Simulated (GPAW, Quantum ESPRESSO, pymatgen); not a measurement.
# V3Ge: relaxed cells against the measured structure, part 2 of 2

The experiment: a structure determination of V3Ge (Zeitschrift fuer Naturforschung, Teil A. Physikalische Chemie, Kosmophysik (2,1947-32,1977) 24 1134 1969; from the Crystallography Open Database) gives coordinates of symmetry Pm-3n and, in the standard setting, a = 4.7800 Å; the temperature isn't stated. The entry comes from a compilation or from a paper whose title names another subject. Of 3 other database entries left by a screen for date, conditions and known doubts (one for each paper, copies merged, outliers from papers on other subjects dropped), 3 agree within 0.3 % on the edges; their volumes differ by -0.8 to +0.3 %. The edges are given to two decimals, so volume errors under about 0.3 % aren't resolved. The runs start from another database entry of the same phase, one of these (a = 4.7750 Å). The calculations give a static lattice, without the thermal and zero-point expansion that the measured cell holds, so a cell somewhat smaller than measured can be the better one. How near does each level of theory come, and at what cost?

Plane-wave DFT relaxations.

So far, conv a (Å): step 2 (PBEsol, the base run (Quantum ESPRESSO, GBRV 1.5 ultrasoft)) 4.70; step 3 (LDA) 4.66; step 4 (vdW-DF-cx) 4.71.

### Step 6. rev-vdW-DF2

Level of this step: DFT, rev-vdW-DF2, plane waves, GBRV 1.5 ultrasoft potentials, scalar-relativistic, ferromagnetic start, cell and ions relaxed at zero pressure, no thermal or zero-point expansion (Quantum ESPRESSO).

rev-vdW-DF2 pairs the second vdW-DF kernel with a softer exchange; it runs on the PBE potentials.

The input, pw.in:

```
&control
  calculation = 'vc-relax'
  pseudo_dir = './'
  outdir = './tmp'
  disk_io = 'none'
  tstress = .true.
  tprnfor = .true.
  forc_conv_thr = 3.89e-04
  etot_conv_thr = 1.0e-4
  nstep = 60
/
&system
  ibrav = 0
  nat = 8
  ntyp = 2
  ecutwfc = 40
  ecutrho = 240
  occupations = 'smearing'
  smearing = 'fd'
  degauss = 0.00367
  input_dft = 'vdw-df2-b86r'
  nspin = 2
  starting_magnetization(1) = 0.40
/
&electrons
  conv_thr = 4.0e-08
  mixing_beta = 0.4
  electron_maxstep = 120
/
&ions
/
&cell
  press_conv_thr = 0.15
/
ATOMIC_SPECIES
  V 50.941 v_pbe_v1.4.uspp.F.UPF
  Ge 72.630 ge_pbe_v1.4.uspp.F.UPF
CELL_PARAMETERS angstrom
  4.77500000 0.00000000 0.00000000
  0.00000000 4.77500000 0.00000000
  0.00000000 0.00000000 4.77500000
ATOMIC_POSITIONS crystal
  V 0.25000000 0.00000000 0.50000000
  V 0.50000000 0.75000000 0.00000000
  V 0.75000000 0.00000000 0.50000000
  V 0.50000000 0.25000000 0.00000000
  V 0.00000000 0.50000000 0.75000000
  V 0.00000000 0.50000000 0.25000000
  Ge 0.00000000 0.00000000 0.00000000
  Ge 0.50000000 0.50000000 0.50000000
K_POINTS automatic
  7 7 7 0 0 0
```

Command:

```console
$ OMP_NUM_THREADS=1 mpirun -n 8 pw.x -nk 8 -in pw.in > pw.x.log
```

The log of the run:

```text
[banner, memory and clock lines left out]
Program PWSCF v.7.5 starts

          URL

     IMPORTANT: XC functional enforced from input :
     Exchange-correlation= VDW-DF2-B86R
                           (   1   4  26   0   2   0   0)
     Any further DFT definition will be discarded
     Please, verify this is what you really want

     Message from routine setup:
[...]
[... timings left out ...]
Note: The following floating-point exceptions are signalling: IEEE_UNDERFLOW_FLAG
Note: The following floating-point exceptions are signalling: IEEE_UNDERFLOW_FLAG
Note: The following floating-point exceptions are signalling: IEEE_UNDERFLOW_FLAG
[...]
Note: The following floating-point exceptions are signalling: IEEE_UNDERFLOW_FLAG
Note: The following floating-point exceptions are signalling: IEEE_UNDERFLOW_FLAG
[key lines of the parts left out:]
!    total energy              =   -1296.37331315 Ry
total magnetization       =    -0.00 Bohr mag/cell
the Fermi energy is    16.7912 ev
convergence has been achieved in  11 iterations
```

Elapsed: 2.4 min, on 8 MPI ranks of Arm Neoverse V2, shared host; peak memory 1.6 GiB; 19 min of CPU time.

Conventional cell: a = 4.7283 Å (-1.08 %); volume 13.214 Å³ an atom; the starting moments died out.

rev-vdW-DF2: volume error -3.2 %, against -4.7 % for PBEsol; the edges move by 0.52 % at most.

### Step 7. PBEsol (QE, PseudoDojo)

Quantum ESPRESSO runs PBEsol again with another set of potentials, PseudoDojo 0.4.1 norm-conserving, and a cutoff of 1143 eV that wasn't tested.

pw.in: that of step 6 with these lines changed.

```diff
@@ -15,4 +15,4 @@
   ntyp = 2
-  ecutwfc = 40
-  ecutrho = 240
+  ecutwfc = 84
+  ecutrho = 336
   occupations = 'smearing'
@@ -20,3 +20,2 @@
   degauss = 0.00367
-  input_dft = 'vdw-df2-b86r'
   nspin = 2
@@ -35,4 +34,4 @@
 ATOMIC_SPECIES
-  V 50.941 v_pbe_v1.4.uspp.F.UPF
-  Ge 72.630 ge_pbe_v1.4.uspp.F.UPF
+  V 50.941 V.upf
+  Ge 72.630 Ge.upf
 CELL_PARAMETERS angstrom
```

The log of the run:

```text
[banner, memory and clock lines left out]
Program PWSCF v.7.5 starts

          URL

     Message from routine setup:
     using ibrav=0 with symmetry is DISCOURAGED, use correct ibrav instead

     G-vector sticks info

     bravais-lattice index     =            0
     lattice parameter (alat)  =       9.0234  a.u.
     unit-cell volume          =     734.7113 (a.u.)^3
     number of atoms/cell      =            8
[...]
Computing stress (Cartesian axis) and pressure

          total   stress  (Ry/bohr**3)                   (kbar)     P=       -0.13
[...]
0.00000000  -0.00000085   0.00000000            0.00       -0.13        0.00
   0.00000000   0.00000000  -0.00000085            0.00        0.00       -0.13

     Message from routine punch:
     Nothing written, as per user request (disk_io='none')

     [... timings left out ...]
[key lines of the parts left out:]
!    total energy              =   -1241.70863054 Ry
total magnetization       =     0.00 Bohr mag/cell
the Fermi energy is    17.5449 ev
convergence has been achieved in  12 iterations
```

Run time: 6.6 min. Hardware: 8 MPI ranks; peak memory 1.6 GiB.

Conventional cell: a = 4.7061 Å (-1.55 %); volume 13.028 Å³ an atom; the starting moments died out.

PBEsol (QE, PseudoDojo): volume error -4.6 %, against -4.7 % for PBEsol; the edges move by 0.05 % at most.

### Step 8. PBEsol-D3(BJ)

A dispersion term is added to PBEsol, to see how much it pulls the cell in.

pw.in: that of step 7 with these lines changed.

```diff
@@ -15,4 +15,4 @@
   ntyp = 2
-  ecutwfc = 84
-  ecutrho = 336
+  ecutwfc = 40
+  ecutrho = 240
   occupations = 'smearing'
@@ -20,2 +20,5 @@
   degauss = 0.00367
+  vdw_corr = 'dft-d3'
+  dftd3_version = 4
+  dftd3_threebody = .false.
   nspin = 2
@@ -34,4 +37,4 @@
 ATOMIC_SPECIES
-  V 50.941 V.upf
-  Ge 72.630 Ge.upf
+  V 50.941 v_pbesol_v1.4.uspp.F.UPF
+  Ge 72.630 ge_pbesol_v1.4.uspp.F.UPF
 CELL_PARAMETERS angstrom
```

The log of the run:

```text
[banner, memory and clock lines left out]
Program PWSCF v.7.5 starts

          URL

     Message from routine setup:
     using ibrav=0 with symmetry is DISCOURAGED, use correct ibrav instead

     G-vector sticks info

     bravais-lattice index     =            0
     lattice parameter (alat)  =       9.0234  a.u.
     unit-cell volume          =     734.7113 (a.u.)^3
     number of atoms/cell      =            8
[...]
[... timings left out ...]
Note: The following floating-point exceptions are signalling: IEEE_UNDERFLOW_FLAG
Note: The following floating-point exceptions are signalling: IEEE_UNDERFLOW_FLAG
Note: The following floating-point exceptions are signalling: IEEE_UNDERFLOW_FLAG
[...]
Note: The following floating-point exceptions are signalling: IEEE_UNDERFLOW_FLAG
Note: The following floating-point exceptions are signalling: IEEE_UNDERFLOW_FLAG
[key lines of the parts left out:]
!    total energy              =   -1296.88195320 Ry
total magnetization       =    -0.00 Bohr mag/cell
the Fermi energy is    17.8180 ev
convergence has been achieved in  11 iterations
```

Run time: 1.8 min. Hardware: 8 MPI ranks; peak memory 1.1 GiB; 15 min of CPU time.

Conventional cell: a = 4.6433 Å (-2.86 %); volume 12.514 Å³ an atom; the starting moments died out.

PBEsol-D3(BJ): volume error -8.3 %, against -4.7 % for PBEsol; the edges move by 1.28 % at most.

### Step 9. Side by side

```tsv
run	Δa (%)	ΔV (%)	wall time
PBEsol	-1.60	-4.7	1.8 min
LDA	-2.53	-7.4	1.7 min
vdW-DF-cx	-1.52	-4.5	2.3 min
rev-vdW-DF2	-1.08	-3.2	2.4 min
PBEsol (QE, PseudoDojo)	-1.55	-4.6	6.6 min
PBEsol-D3(BJ)	-2.86	-8.3	1.8 min
```

Quantum ESPRESSO times are on 8 MPI ranks of Arm Neoverse V2, shared host.

### Step 10. Outcome

| Property | Result |
| --- | --- |
| measured volume | 13.652 Å³ an atom |
| range over the levels shown, base settings | -8.3 to -3.2 % |
| a, rev-vdW-DF2 | 4.7283 Å (measured 4.7800 Å) |

In words: Among the levels shown here at base settings, second runs of a level in another program or with other potentials apart, nearest the measured volume is rev-vdW-DF2 (-3.2 %) and furthest PBEsol-D3(BJ) (-8.3 %). Thermal and zero-point motion add to the measured volume, from a few tenths of a percent in stiff or open networks to a few percent in soft salts, soft metals and crystals of the lightest elements, and a static lattice lacks it, so the fair target lies somewhat below the measured value, by an amount that wasn't calculated. The other entries differ from the reference by up to 0.8 % in volume. The order among levels that lie close together is therefore not settled, and convergence was looked at for the base level at most. PBEsol adds 2.7 points of volume to LDA, and both lie below the measurement. Dispersion changes the volume by -3.6 points in PBEsol-D3(BJ). PBEsol (QE, PseudoDojo) lands +0.1 points from the PBEsol run with GBRV potentials; its own cutoff and mesh weren't tested. Among the Quantum ESPRESSO levels shown, wall times run from 1.7 min (LDA) to 2.4 min (rev-vdW-DF2); they depend on the number of relaxation steps and on a shared host as well as on the functional. The series held 9 more runs that this account leaves out, of which 2 used unsound settings on purpose and 1 other didn't finish. Their results may lie outside the ranges given here.

[Logs are printed without paths, hosts, clocks, repeated set-up lines and the standing remarks that a program may print on its own settings, such as how far it seeks lower states.]

[Hosts, paths, dates, database ids (printed as entryN), source tags and the programs' standing remarks are cut or masked in the printed files.]

[Quantum ESPRESSO's closing line is left out.]
